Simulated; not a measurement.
# As_F (0) in a 54-atom cell of LiF (Fm-3m), part 2 of 2

How does the lattice of LiF (Fm-3m) respond to As_F at charge 0, and which states lie at the filling edge? The model is a cell of 54 host atoms with 1 F taken out and 1 As put in.

Plane-wave PAW DFT, PBEsol; relaxation and single points of a defect supercell.

So far: The starting structure; Relaxing the atoms, PBEsol.

### Step 3. Single point on the relaxed structure

Level of this step: plane-wave PAW DFT, PBEsol; single point of a neutral defect supercell on the structure relaxed with PBEsol; PAW set soft_1.

Defect states can disperse in a cell of this size, so the energy is taken again at a 2×2×2 shifted mesh, on the relaxed structure. This run also reports how far each state near the gap is spread.

The sampling is now a 2×2×2 shifted mesh.

Input file q0.point/input.yaml:

```yaml
crystal:
  checkpoint: "../q0.relax_smeared.run"
  host: checkpoint
basis:
  ecutwfc: 420
  xc_grid: 2
hamiltonian:
  xc: pbesol
  pseudopotentials: { kind: paw, paw: { folder: soft_1 }, xc_functional: pbe }
kpoints:
  mp_grid: { grid: [2, 2, 2], shift: [0.5, 0.5, 0.5] }
scf:
  occupations: { method: fermi_dirac, width: 0.01 }
  max_iter: 60
output:
  forces: true
  eigenvalues: true
  charged_corrections:
    epsilon: 2.09
    static_epsilon: 9.46
    defect_position: [0.5, 0.5, 0.5]
  eigenstates: { localisation: true }
  populations: true
  band_densities: [{ bands: [v1, v1] }, { bands: [c1, c1] }]
  write_density: true
  write_potential: true
  volumetric_format: npy
checkpoint:
  read: "../q0.relax_smeared.run"
  write: "../q0.point.run"
  compress: false
  write_wavefunctions: false
  write_every: 100000
```

Command:

```
$ dft run input.yaml --threads 4 --pin off --max-ram 7536MiB --backend cpu --events-out ev --progress --plain --runs-dir out
```

Numbers of over 12 decimals in the logs are rounded to 6 here.

Log:

```text
[...]
crystal.checkpoint: the structure is that of <dir>, a `relax` run, at its step 7: its result, under pbesol at a charge of 0 e; 54 atoms read, 0 with a starting moment; crystal.structure_sha256 for this input is
[...]
Crystal: 54 atoms, lattice volume = 434.138 Å³
Basis set: ecut = 420 eV, 8441 PW (Γ), exchange–correlation on 120×120×120 points (8 copies of the dense FFT grid, shifted against one another)
Bands: 193, of which v1, the nominal top of the filled ones, is band 139 counted from 1 (138 counted from 0)
Symmetry: 1 space group operations
[...]
k-points: 4 of 8 (time reversal used)
[...]
Stability of the state it starts from, as read at its close in the unpolarized treatment: not read negative (Ritz values of 1 − χ₀K, real part plus size of imaginary part, from 1.1 to 1.1, by its mixing steps under no symmetry)
[...]
iter 1 solved again at ethr=1.37e-6 eV; its pass at ethr=3.10e-3 eV (dr2=3.80e-3 eV) is discarded
[...]
SCF iter  11: F=-31180.610804 eV  HF=-31180.610804 eV  |F-HF|=4.83e-9  |Δ(HF+E_count)|=   7.13e-9  Δρ=1.24e-6  dr2=8.39e-9  ethr=3.60e-11  ⟨swp⟩=6.0  Hψ=2923  notcnv=0
SCF 1 converged in 11 iterations: F = -31180.610804 eV  dr2 = 8.39e-9
[...]
SCF converged after 11 iterations
Free energy (F): -31180.610804 eV
[...]
Internal energy: -31180.600455 eV  (E = F + TS)
E sigma→0 (E₀):  -31180.605629 eV
Entropy (-TS):   -0.010349 eV (-0.192 meV/atom)
Fermi energy:    5.900392 eV
[...]
--- Forces (eV/Å), atoms counted from 1 ---
  atom   1  Li    -0.00098314     0.00026187    -0.00132054
  atom   2  F      0.00047284    -0.00301876     0.00105386
  [... 13 atoms left out ...]
  atom  16  F     -0.00534295     0.00612207     0.00006450
  [... 11 atoms left out ...]
  atom  28  As     0.00076026    -0.00090696     0.00206829
  atom  29  Li     0.01534183     0.01785216     0.00122288
  [... 2 atoms left out ...]
  atom  32  F     -0.00220239     0.00905582    -0.00799833
  atom  33  Li     0.02103219     0.00632251     0.01869745
  [... 1 atom left out ...]
  atom  35  Li    -0.00371951    -0.02217232    -0.01541075
  [... 4 atoms left out ...]
  atom  40  F      0.00504774    -0.00460538     0.00127167
  [... 4 atoms left out ...]
  atom  45  Li     0.00337115     0.01829198     0.01497689
  [... 1 atom left out ...]
  atom  47  Li    -0.02083321    -0.00748069    -0.01868535
  [... 3 atoms left out ...]
  atom  51  Li    -0.01546581    -0.02044113    -0.00310560
  [... 3 atoms left out ...]
  max |Σ_I F_I| component: 2.80e-6 eV/Å
--- Band table (eV) ---
[...]
[... further k-points left out ...]
--- Löwdin populations: 54 sites ---
  site symbol       q [e]
     0     Li      2.2195
     1      F      7.7193
  [... 13 atoms left out ...]
    15      F      7.6975
  [... 11 atoms left out ...]
    27     As     15.7230
    28     Li      2.2427
  [... 2 atoms left out ...]
    31      F      7.6980
    32     Li      2.2426
  [... 1 atom left out ...]
    34     Li      2.2426
  [... 4 atoms left out ...]
    39      F      7.6975
  [... 4 atoms left out ...]
    44     Li      2.2426
  [... 1 atom left out ...]
    46     Li      2.2426
  [... 3 atoms left out ...]
    50     Li      2.2426
  [... 3 atoms left out ...]
  spilling = 0.005823 (of n_electrons = 278.000000)
--- Band densities, each state counted as filled ---
  window                                       electrons  max residual (eV)  cut levels
  bands: [v1, v1]                               2.000000             3.7e-7           0
  bands: [c1, c1]                               2.000000             3.9e-7           0
```

Wall time 26 s (4 threads of Arm Neoverse V2, shared host); peak memory 1.8 GiB.

Under PBEsol at a 2×2×2 shifted mesh the largest force component on this structure is 0.02 eV/Å.

States next to the filling edge at the first k-point, on the run's own zero (eigenstates.tsv). The participation number counts the atoms that a state is spread over, of 54; bands count from 0.

```tsv
spin	band	energy (eV)	occupation	participation	largest share on	share
both	132	1.272	2.00	16.0	F16	0.09
both	133	1.313	2.00	14.5	F26	0.12
both	134	1.315	2.00	14.4	F22	0.14
both	135	1.325	2.00	13.6	F2	0.12
both	136	1.326	2.00	12.9	F54	0.13
both	137	5.840	2.00	3.5	As28	0.51
both	138	5.960	0.01	3.3	As28	0.53
both	139	5.962	0.00	3.3	As28	0.53
both	140	10.934	0.00	51.3	F42	0.02
both	141	11.860	0.00	47.0	F54	0.03
both	142	11.967	0.00	45.2	Li53	0.03
```

Valence electrons by atom (Löwdin), nearest atoms first, with the excess over far atoms of the same element, which can also hold differences between inequivalent host sites (the log counts sites from 0):

```tsv
atom	distance from the centre (Å)	electrons	excess
As28	0.01	15.723	-
Li33	2.28	2.243	0.023
Li35	2.29	2.243	0.023
Li51	2.29	2.243	0.023
Li29	2.29	2.243	0.023
Li45	2.29	2.243	0.023
Li47	2.30	2.243	0.023
F16	2.88	7.698	-0.022
```

Electrostatic potential energy in the ac plane at fractional y = 0.500, through the centre, with atoms of F and As within 0.45 Å of it. With pseudopotentials it is smooth inside the atoms' cores, unlike the true potential.

Ten even steps from '_' (-40 eV) to '@' (9 eV), each cell a mean:
```
@@@@@@@@@@@@@@@@@@@@@@@@@@@@@@@@@@@@@@@@@@@@@@@@
@@@@****%%@@@@@@@@@@**==**@@@@@@@@@@##**%%@@@@@@
@@%%--..::##@@@@@@@@==__..++@@@@@@@@==..::##@@@@
@@@@==____--%%@@@@@@**..__..##@@@@@@++____::%%@@
@@@@%%--__::##@@@@@@@@++....**@@@@@@%%--__..**@@
@@@@@@%%**++%%@@@@@@@@@@##**%%@@@@@@@@%%++==##@@
@@@@@@@@@@@@@@@@@@@@@@@@@@@@@@@@@@@@@@@@@@@@@@@@
@@@@@@@@@@@@@@@@@@@@@@@@@@@@@@@@@@@@@@@@@@@@@@@@
@@@@@@@@@@@@@@@@@@%%####@@@@@@@@@@@@@@@@@@@@@@@@
@@@@####@@@@@@@@%%********%%@@@@@@@@%%**##@@@@@@
@@%%::..==@@@@@@@@**##@@@@##%%@@@@@@**....++@@@@
@@%%--____++@@@@@@####@@@@@@**@@@@@@##..__..**@@
@@@@**..__--%%@@@@%%**%%@@@@**##@@@@@@++..__==@@
@@@@@@##--==@@@@@@@@%%**####**##@@@@@@@@**==**@@
@@@@@@@@@@@@@@@@@@@@@@%%##****%%@@@@@@@@@@@@@@@@
@@@@@@@@@@@@@@@@@@@@@@@@@@@@%%@@@@@@@@@@@@@@@@@@
@@@@@@@@@@@@@@@@@@@@@@@@@@@@@@@@@@@@@@@@@@@@@@@@
@@@@%%##%%@@@@@@@@@@@@%%@@@@@@@@@@@@%%##%%@@@@@@
@@@@==..--%%@@@@@@@@==--++@@@@@@@@@@++::--##@@@@
@@@@==____--%%@@@@@@--____==@@@@@@@@**____::%%@@
@@@@%%::__..##@@@@@@##..__..##@@@@@@%%--__..**@@
@@@@@@%%====%%@@@@@@@@**::::##@@@@@@@@%%==--**@@
@@@@@@@@@@@@@@@@@@@@@@@@%%%%@@@@@@@@@@@@@@%%@@@@
@@@@@@@@@@@@@@@@@@@@@@@@@@@@@@@@@@@@@@@@@@@@@@@@
```
Columns run along a (8.5 Å; values clipped at the 3rd and 97th percentile), rows up along c (8.5 Å). Atoms in or near the plane, at fractional coordinates: F at (0.17, 0.17), F at (0.15, 0.50), F at (0.16, 0.84), F at (0.50, 0.15), As at (0.50, 0.50), F at (0.50, 0.85), F at (0.84, 0.16), F at (0.85, 0.50), F at (0.84, 0.84).

Valence density in the ac plane at fractional y = 0.500, through the centre, with atoms of F and As within 0.45 Å of it. It is the smooth field of the valence electrons, not physical close to the nuclei.

Values in e/Å³, 13 rows by 16 columns, each cell a mean:
```
 0  1  1  0  0  0  0  1  1  0  0  0  1  1  0  0
 0  2  8  3  0  0  1  6  7  1  0  0  3  7  2  0
 0  1  5  5  1  0  0  2  6  2  0  0  1  7  4  0
 0  0  0  1  0  0  0  0  0  0  0  0  0  0  1  0
 0  0  0  0  0  0  0  0  0  0  0  0  0  0  0  0
 0  2  4  1  0  0  1  7  5  1  0  0  2  4  1  0
 0  2 10  5  0  0  1 12 24  3  0  0  1  9  6  1
 0  0  1  2  0  0  0  1  3  1  0  0  0  1  2  1
 0  0  0  0  0  0  0  0  0  0  0  0  0  0  0  0
 0  1  2  0  0  0  0  1  0  0  0  0  1  1  0  0
 0  2  9  5  1  0  1  6  7  1  0  0  3  9  3  0
 0  0  3  4  1  0  0  3  6  2  0  0  1  4  4  1
 0  0  0  0  0  0  0  0  0  0  0  0  0  0  0  0
```
Columns run along a (8.5 Å), rows up along c (8.5 Å). Atoms in or near the plane, at fractional coordinates: F at (0.17, 0.17), F at (0.15, 0.50), F at (0.16, 0.84), F at (0.50, 0.15), As at (0.50, 0.50), F at (0.50, 0.85), F at (0.84, 0.16), F at (0.85, 0.50), F at (0.84, 0.84).

From the caveats of place-levels on the PBEsol run of this state at a 2×2×2 shifted mesh, each cut to its opening words:

- charge 0: its alignment with the host at atomic sites is doubtful: the cell is too small to show whether the defect's potential has decayed: take a larger one

### Step 4. Summary of results

```
charge                                                                 : 0
total moment                                                           : none, the run has no spin polarisation
energy over the lowest state of this charge, uncorrected               : 0.58 eV
energy gained in the first finished relaxation of this state as set up : 3.36 eV, from the randomly displaced start
largest displacement from the ideal sites                              : 0.32 Å
neighbours of As28                                                     : Li 2.29, Li 2.29, Li 2.29, Li 2.29, Li 2.29, Li 2.29 Å
move of As28 off its site                                              : 0.00 Å
states at the filling edge                                             : filled in part
```

**Reading.** At charge 0 the cell relaxes by 3.36 eV from its start (a figure that depends in part on that start) in its first finished relaxation; after the last one (PBEsol) atoms stand up to 0.32 Å from the ideal sites. place-levels (PBEsol) holds charge 0 at 2 μB (lowest) and 0 μB (0.58 eV over the lowest), and puts (+1/0) at 4.25 eV and (0/−1) at 5.60 eV above the valence top, with a gap of 9.06 eV. Another run of this charge, with another spin or start, lies 0.58 eV lower under PBEsol at a 2×2×2 shifted mesh, so this is not the ground state. The energy fell by 3.355 eV from the randomly displaced start; against the sites as typed, Li47 ends farthest off, by 0.32 Å, once the mean shift is taken out. Under PBEsol at a 2×2×2 shifted mesh, some levels at the filling edge are filled in part, under a smearing of 0.01 eV. Fixed occupations did not converge here, and a width of 0.01 eV did. What this leaves open: the images are only 8.5 Å apart; PBEsol makes the gap too small and tends to spread out bound carriers.

[Logs are printed without paths, hosts, clocks, repeated set-up lines and the standing remarks that a program may print on its own settings, such as how far it seeks lower states.]

[Hosts, paths, dates, database ids (printed as entryN), source tags and the programs' standing remarks are cut or masked in the printed files.]

[A defect's name tells the site on which it was built; relaxed atoms can leave that site.]

[For some hosts the program warned that the k-mesh of the response run may be too coarse for force constants and the static dielectric constant; such warnings are not shown here.]
